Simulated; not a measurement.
An input for the program (SrHfO3 (P4mm)):

```yaml
crystal:
  lattice:
    - [4.138109, 0.0, 0.0]
    - [0.0, 4.138109, 0.0]
    - [0.0, 0.0, 4.146736]
  atoms:
    - { symbol: Sr, position: [0.5, 0.5, 0.514816] }
    - { symbol: Hf, position: [0.0, 0.0, 0.992819] }
    - { symbol: O, position: [0.5, 0.0, 0.975217] }
    - { symbol: O, position: [0.0, 0.5, 0.975217] }
    - { symbol: O, position: [0.0, 0.0, 0.485932] }
kpoints:
  mp_grid: { grid: [4, 4, 4] }
  band_path:
    path:
      - [0.0, 0.0, 0.0]
      - [0.0, 0.5, 0.0]
      - [0.5, 0.5, 0.0]
      - [0.0, 0.0, 0.5]
      - [0.0, 0.5, 0.5]
      - [0.5, 0.5, 0.5]
    npoints: 1
hamiltonian:
  xc: pbe0
  pseudopotentials: { kind: paw, paw: { folder: soft_1 } }
scf:
  occupations: { method: fixed }
  n_extra_bands: 5
output:
  eigenvalues: true
  write_density: true
  write_potential: true
  elf: true
  volumetric_format: npy
```

```sh
dft run input.yaml --threads 3 --pin off --max-ram 92160MiB --backend cuda --events-out ev --progress --plain --runs-dir out --devices 1 --max-vram 13GiB
```

Q: Estimate wall time and host memory on 1 × NVIDIA H100 80GB HBM3 (shared by 6 runs) with 3 threads of AMD EPYC 7R13 (Zen 3), shared host.

It took 19 s; on shared hardware allow 9.6 s to 38 s. Peak host memory was 1.2 GiB. The sizes that set the cost: 1357 plane waves a state, 18 irreducible k points and 16 SCF cycles.

Exact exchange couples every pair of k points and filled bands, so it costs far more than a semilocal run.

[Paths, hosts, dates, memory and timing lines, banners, echoed tables and standing remarks are left out of the program output.]

[Logs are printed without paths, hosts, clocks, repeated set-up lines and the standing remarks that a program may print on its own settings, such as how far it seeks lower states.]

[Runs of the session that timed out or met a known fault of the program may be left out.]

[Cells called generated may have been cut or substituted from an entry of the Crystallography Open Database or the Materials Project.]

[Hosts, paths, dates, database ids (printed as entryN), source tags and the programs' standing remarks are cut or masked in the printed files.]
